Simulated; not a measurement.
Consider KMgF3 (Pm-3m).

Symmetry: Pm-3m, No. 221, cubic system. The conventional cell has a = 3.986 Å, b = 3.986 Å, c = 3.986 Å, α = 90.00°, β = 90.00°, γ = 90.00°. K has 12 F at 2.82 Å nearest. Nearest to Mg lie 6 F at 1.99 Å. Nearest to F lie 2 Mg at 1.99 Å and 4 K at 2.82 Å. Farther neighbours and most contacts between anions are not listed.

```cif
data_structure
_symmetry_space_group_name_H-M 'P 1'
_symmetry_Int_Tables_number 1
_cell_length_a 3.9859
_cell_length_b 3.9859
_cell_length_c 3.9859
_cell_angle_alpha 90.000
_cell_angle_beta 90.000
_cell_angle_gamma 90.000
_cell_volume 63.33
loop_
_atom_site_label
_atom_site_type_symbol
_atom_site_fract_x
_atom_site_fract_y
_atom_site_fract_z
_atom_site_occupancy
K1 K 0.50000 0.50000 0.50000 1
Mg2 Mg 0.00000 0.00000 0.00000 1
F3 F 0.50000 0.00000 0.00000 1
F4 F 0.00000 0.50000 0.00000 1
F5 F 0.00000 0.00000 0.50000 1
```

The cell and positions come from the Crystallography Open Database and are kept as given unless a step says otherwise.

Gaps computed with an electronic-structure code without a self-energy: PBEsol 7.15 eV, PBE 7.33 eV, r2SCAN 8.28 eV, PBE0 10.34 eV and DDH-PBE0 13.14 eV.

Q: Estimate the G0W0@PBE gap with 4×4×4 mesh, 406 empty bands, screening to 200 eV, PAW set soft_1 files.

About 11.34 eV: on its mesh the run moves the gap from 7.33 eV by +4.00 eV. Among the scalar-relativistic levels given, PBE0 is nearest (−1.00 eV). Bands and cutoff are finite, so the gap is not at the basis limit. The miss can reach some tenths of an eV and take either sign; the mesh is an error of its own. The 4×4×4 mesh is coarse for this cell (its supercell is 16 Å along the shortest edge). The RPA ε∞ on it, from the PBE start, is 2.01; such meshes misread the long-range screening, most where the gap is narrow. This is the ideal cubic cell; many perovskites, halides above all, are cubic only on average, and local tilts or off-centring can widen the gap.

Wall times in the study that this comes from, which may hold more runs than are used here (KMgF3, 5 atoms), all on 1 × NVIDIA H100 80GB HBM3 (shared by up to 6 runs) with 2 threads of AMD EPYC 7R13 (Zen 3), shared host:

| run | level | k-mesh | cutoff | empty bands | screening cutoff | frequencies | wall time |
| --- | --- | --- | --- | --- | --- | --- | --- |
| SCF and bands | PBE | 6×6×6 | 420 eV | – | – | – | 9.2 s |
| G0W0 | PBE | 4×4×4 | 420 eV | 406 | 200 eV | contour deformation | 21 s |
| SCF and bands | r2SCAN | 6×6×6 | 500 eV | – | – | – | 3.8 s |
| SCF and bands | PBE0 | 4×4×4 | 420 eV | – | – | – | 8.3 s |
| SCF and bands | PBEsol | 6×6×6 | 420 eV | – | – | – | 3.2 s |
| SCF and bands | dielectric-dependent PBE0 | 4×4×4 | 420 eV | – | – | – | 16 s |

[Paths, hosts, dates, memory and timing lines, banners, echoed tables and standing remarks are left out of the program output.]

[Logs are printed without paths, hosts, clocks, repeated set-up lines and the standing remarks that a program may print on its own settings, such as how far it seeks lower states.]

[Runs of the session that timed out or met a known fault of the program may be left out.]

[Cells called generated may have been cut or substituted from an entry of the Crystallography Open Database or the Materials Project.]

[Hosts, paths, dates, database ids (printed as entryN), source tags and the programs' standing remarks are cut or masked in the printed files.]
